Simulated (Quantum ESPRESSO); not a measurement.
# Bands by layer and vacuum level of monolayer SiS2, strain +1 %, part 4 of 5

Wanted: the bands by layer, the work function or ionisation potential, and valence spectra of monolayer SiS2, strain +1 %.

Quantum ESPRESSO 7.5; DFT, PBEsol, plane waves, ultrasoft GBRV pseudopotentials, scalar-relativistic.

So far, gap on the k-mesh (eV): step 2 (relaxation) 3.37; step 3 (self-consistent run) 3.37.

## Step 5: Projected DOS and spectra (continued)

The intensity has structure finer than the step of the table below, so its rows give means over 1 eV, whole bins alone (the curve runs from -14.4 to 1.39 eV). Peaks (eV: height): S K-beta -0.5: 99.8; S K-beta, E along x -3.5: 57.6, -1.5: 78.0; S K-beta, E along y -0.4: 128; S K-beta, E along z -1.5: 120; S L2,3 -11.7: 99.6, -5.4: 17.8.

Shapes are the site's partial DOS without matrix elements, which overweights lines from ligand s bands. The intensity by emission energy less the core level's binding energy, zero at the valence-band maximum; means over each step; 7 of 10 lines; values in % of the unpolarised maximum:

```csv
emission energy less the core level's binding energy (eV),S K-beta,"S K-beta, E along x","S K-beta, E along y","S K-beta, E along z","S L2,3",Si K-beta,"Si K-beta, E along x"
-13,1.93,1.99,1.50,2.32,32.4,25.2,32.1
-12,1.71,1.80,1.47,1.87,76.2,54.2,58.7
-11,1.27,1.31,1.17,1.34,37.8,31.6,29.8
-10,1.29,1.36,1.37,1.14,6.02,8.48,8.34
-9,2.05,2.19,2.44,1.51,2.55,4.67,4.78
-8,5.37,5.85,7.39,2.87,2.27,5.51,5.90
-7,11.2,12.6,15.0,5.96,5.64,9.97,11.2
-6,14.6,16.1,14.7,12.8,9.59,14.5,16.0
-5,21.6,22.1,17.4,25.2,11.6,33.6,34.5
-4,39.7,45.7,36.5,37.0,8.08,91.5,89.5
-3,42.9,52.3,39.1,37.1,4.67,70.3,55.3
-2,70.5,68.9,57.7,85.1,8.65,50.3,43.0
-1,88.4,72.0,89.6,103,3.41,22.8,21.1
0,64.9,52.1,82.2,60.3,0.965,9.07,9.04
```

Window up to 6.3 eV. Shell moments, by row:

```csv
element,shell,occupied states an atom,centre of occupied part (eV),rms width of occupied part (eV),centre up to the window's top (eV),rms width up to the window's top (eV)
S,3p,4.528,-2.346,2.273,-1.142,3.423
Si,3s,1.038,-9.027,3.747,-3.316,7.243
S,3s,1.72,-10.56,3.411,-9.139,5.533
Si,3p,2.202,-6.19,4.192,-0.6704,6.43
```

The broadened DOS, unweighted empty DOS by E, zero at the valence-band maximum; read off at these points:

```csv
E (eV),"broadened DOS, unweighted empty DOS (states/eV/cell)"
-0.96,0
-0.76,0
-0.46,0
-0.26,0
-0.06,0
0.04,0
0.24,0
0.44,0
0.64,0
0.84,0
1.14,0
1.34,0
1.54,0
1.84,0
2.04,0
2.24,0
2.54,7.8e-4
2.74,0.0150
2.94,0.148
3.24,1.45
3.44,3.41
3.64,5.67
3.94,9.08
4.04,9.60
4.14,9.44
4.34,7.82
4.54,6.36
4.84,6.74
5.04,8.86
5.24,10.1
5.54,9.52
5.74,10.1
```

Recipe: projected DOS times atomic cross section and asymmetry factor (linear light, 10° from the polarisation), occupied states only, a Lorentzian width of 0.05 eV growing by 0.05 eV per eV of binding energy, and a resolution of 0.1 eV. Each atom is damped by exp[−depth/(λ cos θ)], θ = 45° from the normal, λ from the universal curve. Curves are cut 10 eV under the photon energy, above any shell that the free atom's threshold puts out of reach, or at the lower edge of the window: 10.5 eV at 21.2 eV, 14.4 eV at 100 eV, 14.4 eV at 1486.7 eV and 14.4 eV at 8047.8 eV. Matrix elements of the solid and inelastic losses aren't modelled, nor non-dipole terms, which matter above 3 keV.

How the area divides among the shells (%):

```csv
shell,21.2 eV,100 eV,1486.7 eV,8047.8 eV
S 3p,97.8,62.5,29.8,6.0
Si 3s,0.8,4.6,9.5,11.6
S 3s,0.0,24.9,58.4,81.9
Si 3p,1.4,8.0,2.3,0.4
```

Cross sections used, in Mb an electron:

```csv
shell,21.2 eV,100 eV,1486.7 eV,8047.8 eV
S 3p,1.1,0.13,2.5e-4,8.4e-7
Si 3s,0.13,0.076,5.3e-4,7.1e-6
S 3s,-,0.12,9.8e-4,1.5e-5
Si 3p,0.15,0.070,8.8e-5,2.4e-7
```

## Step 6: Bands by layer

The bands are solved at chosen points on the fixed potential, and their plane-wave coefficients give each state's share by layer.

File bands.in:

```
&control
  calculation = 'bands'
  prefix = 'pes'
  outdir = './tmp'
  pseudo_dir = './pp'
  verbosity = 'high'
/
&system
  ibrav = 0
  nat = 12
  ntyp = 2
  ecutwfc = 40.0
  ecutrho = 200.0
  occupations = 'smearing'
  nbnd = 49
  smearing = 'fd'
  degauss = 0.00147
/
&electrons
  conv_thr = 7.2e-08
  mixing_beta = 0.3
  electron_maxstep = 120
  mixing_mode = 'local-TF'
  diago_full_acc = .true.
/
ATOMIC_SPECIES
S 32.0600 s_pbesol_v1.4.uspp.F.UPF
Si 28.0850 si_pbesol_v1.uspp.F.UPF
CELL_PARAMETERS angstrom
 8.026324940 0.000000000 0.000000000
 0.000000000 5.938364800 0.000000000
 0.000000000 0.000000000 18.019171730
ATOMIC_POSITIONS crystal
S 0.352371280 0.650448750 0.582406970
S 0.147628720 0.150448750 0.582406970
S 0.898922600 0.693357300 0.577570650
S 0.601077400 0.193357300 0.577570650
Si 0.136253750 0.813370330 0.539202560
Si 0.363746250 0.313370330 0.539202560
Si 0.636252810 0.155225980 0.460797620
Si 0.863747190 0.655225980 0.460797620
S 0.398925480 0.275253120 0.422429150
S 0.101074520 0.775253120 0.422429150
S 0.852370500 0.318150710 0.417593050
S 0.647629500 0.818150710 0.417593050
K_POINTS crystal
36
 0.50000000 0.00000000 0.00000000 1
 0.43750000 0.00000000 0.00000000 1
 0.37500000 0.00000000 0.00000000 1
 0.31250000 0.00000000 0.00000000 1
 0.25000000 0.00000000 0.00000000 1
 0.18750000 0.00000000 0.00000000 1
 ! [... 28 more points ...]
 0.50000000 0.10000000 0.00000000 1
 0.50000000 0.05000000 0.00000000 1
```

Command:

```sh
OMP_NUM_THREADS=1 mpirun -n 4 pw.x -nk 4 -in bands.in > bands.out
```

The program printed:

```text
[banner, memory and clock lines left out]
Program PWSCF v.7.5 starts

          URL

     Atomic positions and unit cell read from directory:
     ./tmp/pes.save/

     Message from routine setup:
     using ibrav=0 with symmetry is DISCOURAGED, use correct ibrav instead

     G-vector sticks info

     bravais-lattice index     =            0
     lattice parameter (alat)  =      15.1676  a.u.
     unit-cell volume          =    5795.8220 (a.u.)^3
     number of atoms/cell      =           12
     number of atomic types    =            2
     number of electrons       =        64.00
     number of Kohn-Sham states=           49
     kinetic-energy cutoff     =      40.0000  Ry
     charge density cutoff     =     200.0000  Ry
     Exchange-correlation= SLA  PW   PSX  PSC
                           (   1   4  10   8   0   0   0)

     celldm(1)=  15.167556  celldm(2)=   0.000000  celldm(3)=   0.000000
     celldm(4)=   0.000000  celldm(5)=   0.000000  celldm(6)=   0.000000

     crystal axes: (cart. coord. in units of alat)
               a(1) = (   1.000000   0.000000   0.000000 )
               a(2) = (   0.000000   0.739861   0.000000 )
               a(3) = (   0.000000   0.000000   2.245009 )

     reciprocal axes: (cart. coord. in units 2 pi/alat)
               b(1) = (  1.000000  0.000000  0.000000 )
               b(2) = (  0.000000  1.351605  0.000000 )
               b(3) = (  0.000000  0.000000  0.445433 )

     PseudoPot. # 1 for S  read from file:
     ./pp/s_pbesol_v1.4.uspp.F.UPF
     Pseudo is Ultrasoft + core correction, Zval =  6.0
     Generated by new atomic code, or converted to UPF format
     Using radial grid of  907 points,  6 beta functions with:
                l(1) =   0
                l(2) =   0
                l(3) =   1
                l(4) =   1
                l(5) =   2
                l(6) =   2
     Q(r) pseudized with  8 coefficients,  rinner =    1.300   1.300   1.300
                                                       1.300   1.300

     PseudoPot. # 2 for Si read from file:
     ./pp/si_pbesol_v1.uspp.F.UPF
     Pseudo is Ultrasoft + core correction, Zval =  4.0
     Generated by new atomic code, or converted to UPF format
     Using radial grid of  899 points,  6 beta functions with:
                l(1) =   0
                l(2) =   0
                l(3) =   1
                l(4) =   1
                l(5) =   2
                l(6) =   2
     Q(r) pseudized with  8 coefficients,  rinner =    0.900   0.900   0.900
                                                       0.900   0.900

     atomic species   valence    mass     pseudopotential
     S                 6.00    32.06000     S ( 1.00)
     Si                4.00    28.08500     Si( 1.00)

      2 Sym. Ops. (no inversion) found ( 1 have fractional translation)

                                    s                        frac. trans.

      isym =  1     identity

 cryst.   s( 1) = (     1          0          0      )
                  (     0          1          0      )
                  (     0          0          1      )

 cart.    s( 1) = (  1.0000000  0.0000000  0.0000000 )
                  (  0.0000000  1.0000000  0.0000000 )
                  (  0.0000000  0.0000000  1.0000000 )

      isym =  2     inv. 180 deg rotation - cart. axis [1,0,0]

 cryst.   s( 2) = (    -1          0          0      )    f =( -0.5000000 )
                  (     0          1          0      )       ( -0.5000000 )
                  (     0          0          1      )       (  0.0000000 )

 cart.    s( 2) = ( -1.0000000  0.0000000  0.0000000 )    f =( -0.5000000 )
                  (  0.0000000  1.0000000  0.0000000 )       ( -0.3699305 )
                  (  0.0000000  0.0000000  1.0000000 )       (  0.0000000 )

   Cartesian axes

     site n.     atom                  positions (alat units)
         1        S      tau(   1) = (   0.3523713   0.4812417   1.3075089  )
         2        S      tau(   2) = (   0.1476287   0.1113112   1.3075089  )
         3        S      tau(   3) = (   0.8989226   0.5129880   1.2966513  )
         4        S      tau(   4) = (   0.6010774   0.1430575   1.2966513  )
         5        Si     tau(   5) = (   0.1362538   0.6017810   1.2105146  )
         6        Si     tau(   6) = (   0.3637462   0.2318505   1.2105146  )
         7        Si     tau(   7) = (   0.6362528   0.1148456   1.0344948  )
         8        Si     tau(   8) = (   0.8637472   0.4847761   1.0344948  )
         9        S      tau(   9) = (   0.3989255   0.2036490   0.9483572  )
        10        S      tau(  10) = (   0.1010745   0.5735795   0.9483572  )
        11        S      tau(  11) = (   0.8523705   0.2353873   0.9375002  )
        12        S      tau(  12) = (   0.6476295   0.6053178   0.9375002  )

   Crystallographic axes

     site n.     atom                  positions (cryst. coord.)
         1        S      tau(   1) = (  0.3523713  0.6504487  0.5824070  )
         2        S      tau(   2) = (  0.1476287  0.1504487  0.5824070  )
         3        S      tau(   3) = (  0.8989226  0.6933573  0.5775706  )
         4        S      tau(   4) = (  0.6010774  0.1933573  0.5775706  )
         5        Si     tau(   5) = (  0.1362537  0.8133703  0.5392026  )
         6        Si     tau(   6) = (  0.3637462  0.3133703  0.5392026  )
         7        Si     tau(   7) = (  0.6362528  0.1552260  0.4607976  )
         8        Si     tau(   8) = (  0.8637472  0.6552260  0.4607976  )
         9        S      tau(   9) = (  0.3989255  0.2752531  0.4224291  )
        10        S      tau(  10) = (  0.1010745  0.7752531  0.4224291  )
        11        S      tau(  11) = (  0.8523705  0.3181507  0.4175930  )
        12        S      tau(  12) = (  0.6476295  0.8181507  0.4175930  )

     number of k points=    36  Fermi-Dirac smearing, width (Ry)=  0.0015
                       cart. coord. in units 2pi/alat
        k(    1) = (   0.5000000   0.0000000   0.0000000), wk =   0.0555556
        k(    2) = (   0.4375000   0.0000000   0.0000000), wk =   0.0555556
        k(    3) = (   0.3750000   0.0000000   0.0000000), wk =   0.0555556
        k(    4) = (   0.3125000   0.0000000   0.0000000), wk =   0.0555556
        k(    5) = (   0.2500000   0.0000000   0.0000000), wk =   0.0555556
        k(    6) = (   0.1875000   0.0000000   0.0000000), wk =   0.0555556
        k(    7) = (   0.1250000   0.0000000   0.0000000), wk =   0.0555556
        k(    8) = (   0.0625000   0.0000000   0.0000000), wk =   0.0555556
        k(    9) = (   0.0000000   0.0000000   0.0000000), wk =   0.0555556
        k(   10) = (   0.0000000   0.0675803   0.0000000), wk =   0.0555556
        k(   11) = (   0.0000000   0.1351605   0.0000000), wk =   0.0555556
        k(   12) = (   0.0000000   0.2027408   0.0000000), wk =   0.0555556
        k(   13) = (   0.0000000   0.2703210   0.0000000), wk =   0.0555556
        k(   14) = (   0.0000000   0.3379013   0.0000000), wk =   0.0555556
        k(   15) = (   0.0000000   0.4054816   0.0000000), wk =   0.0555556
        k(   16) = (   0.0000000   0.4730618   0.0000000), wk =   0.0555556
[...]
cryst. coord.
[...]
k(   29) = (   0.5000000   0.4000000   0.0000000), wk =   0.0555556
        k(   30) = (   0.5000000   0.3500000   0.0000000), wk =   0.0555556
        k(   31) = (   0.5000000   0.3000000   0.0000000), wk =   0.0555556
        k(   32) = (   0.5000000   0.2500000   0.0000000), wk =   0.0555556
        k(   33) = (   0.5000000   0.2000000   0.0000000), wk =   0.0555556
        k(   34) = (   0.5000000   0.1500000   0.0000000), wk =   0.0555556
        k(   35) = (   0.5000000   0.1000000   0.0000000), wk =   0.0555556
        k(   36) = (   0.5000000   0.0500000   0.0000000), wk =   0.0555556

     Dense  grid:   276807 G-vectors     FFT dimensions: (  72,  54, 160)

     Smooth grid:   198073 G-vectors     FFT dimensions: (  64,  48, 144)

     Dynamical RAM for                 wfc:      18.51 MB

     Dynamical RAM for     wfc (w. buffer):      18.51 MB

     Dynamical RAM for           str. fact:       8.45 MB

     Dynamical RAM for           local pot:       0.00 MB

     Dynamical RAM for          nlocal pot:      81.61 MB

     Dynamical RAM for                qrad:       2.27 MB

     Dynamical RAM for          rho,v,vnew:      26.91 MB

     Dynamical RAM for           G-vectors:      17.35 MB

     Dynamical RAM for          h,s,v(r/c):       0.44 MB

     Dynamical RAM for          <psi|beta>:       0.16 MB

     Dynamical RAM for                 psi:      37.03 MB

     Dynamical RAM for                hpsi:      37.03 MB

     Dynamical RAM for                spsi:      37.03 MB

     Dynamical RAM for      wfcinit/wfcrot:      37.08 MB

     Dynamical RAM for           addusdens:     208.02 MB

     The potential is recalculated from file :
     ./tmp/pes.save/charge-density

     negative rho (up, down):  1.764E-03 0.000E+00
     Starting wfcs are   48 randomized atomic wfcs +    1 random wfcs

     Band Structure Calculation
     Davidson diagonalization with overlap

     Computing kpt #:     1  of     9 on this pool

     Computing kpt #:     2  of     9 on this pool

     Computing kpt #:     3  of     9 on this pool

     Computing kpt #:     4  of     9 on this pool

     Computing kpt #:     5  of     9 on this pool

     Computing kpt #:     6  of     9 on this pool

     Computing kpt #:     7  of     9 on this pool

     Computing kpt #:     8  of     9 on this pool

     Computing kpt #:     9  of     9 on this pool

     ethr =  1.12E-10,  avg # of iterations = 84.0

     End of band structure calculation

          k = 0.5000 0.0000 0.0000 ( 24758 PWs)   bands (ev):

   -17.2964 -17.2964 -15.8016 -15.8016 -15.1573 -15.1573 -14.9410 -14.9410
   -10.8374 -10.8374  -8.5631  -8.5631  -7.8756  -7.8756  -7.2181  -7.2180
    -6.8734  -6.8734  -6.1379  -6.1379  -5.1968  -5.1967  -4.8870  -4.8870
    -4.7603  -4.7603  -4.1713  -4.1713  -4.0945  -4.0945  -3.6502  -3.6502
     0.5268   0.5269   0.8511   0.8512   1.4470   1.4471   1.8833   1.8834
     2.1433   2.1433   2.5956   2.5956   2.9793   2.9793   3.1740   3.1740
     3.5037

          k = 0.4375 0.0000 0.0000 ( 24766 PWs)   bands (ev):

   -17.3556 -17.2309 -15.8912 -15.7161 -15.1639 -15.1506 -14.9602 -14.9230
   -10.9535 -10.7146  -8.5736  -8.5652  -7.8905  -7.8519  -7.3030  -7.1470
    -6.8907  -6.8664  -6.1753  -6.0734  -5.2387  -5.1513  -4.9228  -4.8713
    -4.8111  -4.6900  -4.2419  -4.1491  -4.0804  -4.0445  -3.6532  -3.6530
     0.4119   0.6469   0.8363   0.8484   1.3021   1.5595   1.8478   1.9154
     2.1347   2.1457   2.5210   2.6584   2.9300   2.9942   3.1123   3.2232
     3.4463

          k = 0.3750 0.0000 0.0000 ( 24798 PWs)   bands (ev):

   -17.4080 -17.1598 -15.9837 -15.6362 -15.1700 -15.1444 -14.9796 -14.9067
   -11.0604 -10.5878  -8.6003  -8.5757  -7.8952  -7.8216  -7.3865  -7.1118
    -6.9006  -6.8780  -6.1800  -5.9884  -5.2774  -5.1042  -4.9762  -4.8865
    -4.8305  -4.6056  -4.2984  -4.1806  -4.0003  -3.9897  -3.6618  -3.6616
[...]
3.3954

          k = 0.3125 0.0000 0.0000 ( 24772 PWs)   bands (ev):

[...]
3.3524

          k = 0.2500 0.0000 0.0000 ( 24761 PWs)   bands (ev):

[...]
3.3150

          k = 0.1875 0.0000 0.0000 ( 24753 PWs)   bands (ev):

[...]
3.2815

          k = 0.1250 0.0000 0.0000 ( 24743 PWs)   bands (ev):

[...]
3.2527

          k = 0.0625 0.0000 0.0000 ( 24765 PWs)   bands (ev):

[...]
3.2322

          k = 0.0000 0.0000 0.0000 ( 24741 PWs)   bands (ev):

[...]
3.2247

          k = 0.0000 0.0676 0.0000 ( 24755 PWs)   bands (ev):

[...]
3.2496

          k = 0.0000 0.1352 0.0000 ( 24761 PWs)   bands (ev):

[...]
3.3061

          k = 0.0000 0.2027 0.0000 ( 24753 PWs)   bands (ev):

[...]
3.3806

          k = 0.0000 0.2703 0.0000 ( 24749 PWs)   bands (ev):

[...]
3.4671

          k = 0.0000 0.3379 0.0000 ( 24767 PWs)   bands (ev):

[...]
3.5537

          k = 0.0000 0.4055 0.0000 ( 24780 PWs)   bands (ev):

[...]
3.6293

          k = 0.0000 0.4731 0.0000 ( 24784 PWs)   bands (ev):

[...]
3.6377

[...]
k = 0.5000 0.5406 0.0000 ( 24708 PWs)   bands (ev):

[...]
3.7519

          k = 0.5000 0.4731 0.0000 ( 24714 PWs)   bands (ev):

[...]
3.7333

          k = 0.5000 0.4055 0.0000 ( 24726 PWs)   bands (ev):

[...]
3.6946

          k = 0.5000 0.3379 0.0000 ( 24770 PWs)   bands (ev):

[...]
3.6280

          k = 0.5000 0.2703 0.0000 ( 24774 PWs)   bands (ev):

[...]
3.5684

          k = 0.5000 0.2027 0.0000 ( 24754 PWs)   bands (ev):

[...]
3.5405

          k = 0.5000 0.1352 0.0000 ( 24784 PWs)   bands (ev):

[...]
0.5409   0.5410   0.7411   0.7411   1.4329   1.4329   1.7919   1.7919
     2.2525   2.2525   2.6036   2.6036   2.9082   2.9082   3.2643   3.2643
     3.5244

          k = 0.5000 0.0676 0.0000 ( 24792 PWs)   bands (ev):

   -17.2927 -17.2927 -15.8032 -15.8032 -15.1601 -15.1601 -14.9461 -14.9461
   -10.8230 -10.8230  -8.5744  -8.5743  -7.8716  -7.8716  -7.2269  -7.2269
    -6.8600  -6.8600  -6.1373  -6.1373  -5.1944  -5.1943  -4.8965  -4.8965
    -4.7636  -4.7636  -4.1971  -4.1971  -4.0613  -4.0613  -3.6444  -3.6444
     0.5311   0.5311   0.8196   0.8196   1.4444   1.4444   1.8519   1.8519
     2.1810   2.1811   2.6000   2.6000   2.9526   2.9526   3.2025   3.2025
     3.5099

     XML data file, pseudopotentials, collected wavefunctions

                                        0.00s GPU  (     745 calls)
```

The job ended after 6.8 min (4 MPI ranks of Intel Xeon at 2.70GHz, shared host; 27 min of CPU time).

A(k,E), total over k along the path and E. Zero: valence-band maximum.

Ten even steps from '0' (0.23 eV⁻¹) to '9' (6.17 eV⁻¹), each cell a mean:
```
8888887777777777777776655555566667888
7778889999887766666666777777778888877
8888888888888877777776667888776556788
6554455545566666655555543222235666666
6677766555544443444444457888876666666
3333334444455555444445565555555443333
0000011111111112233322110000000000000
0000000000000000000000000000000000000
0000000000000000000000000000000000000
0000000000000000000000000000000000000
0000000000000000000000000000000000000
1111111111111111111122222222222221111
6677888888888899988888877777776777666
8888877777788765555555566666667777888
9999877777777778877777766656678999999
4445567888887777777778888888876554444
4444433333333455555554444444444444444
4433322222233444455555443333334444444
6666555665555554444455566677666555666
4455556666555444444444444444444444444
3333222222211111111111111111111122333
2222233333332211111111222222333333222
```
Columns: k along the path (Å⁻¹) from 0 to 1.84; rows upwards: E (eV) from -5.6 to 6.82.

[end of part 4 of 5]

[Logs are printed without paths, hosts, clocks, repeated set-up lines and the standing remarks that a program may print on its own settings, such as how far it seeks lower states.]

[Hosts, paths, dates, database ids (printed as entryN), source tags and the programs' standing remarks are cut or masked in the printed files.]

[Maps of the electrostatic potential energy from the unnamed code leave out the sawtooth potential of an applied field or a dipole correction, so their vacuum need not be flat; work functions include it.]
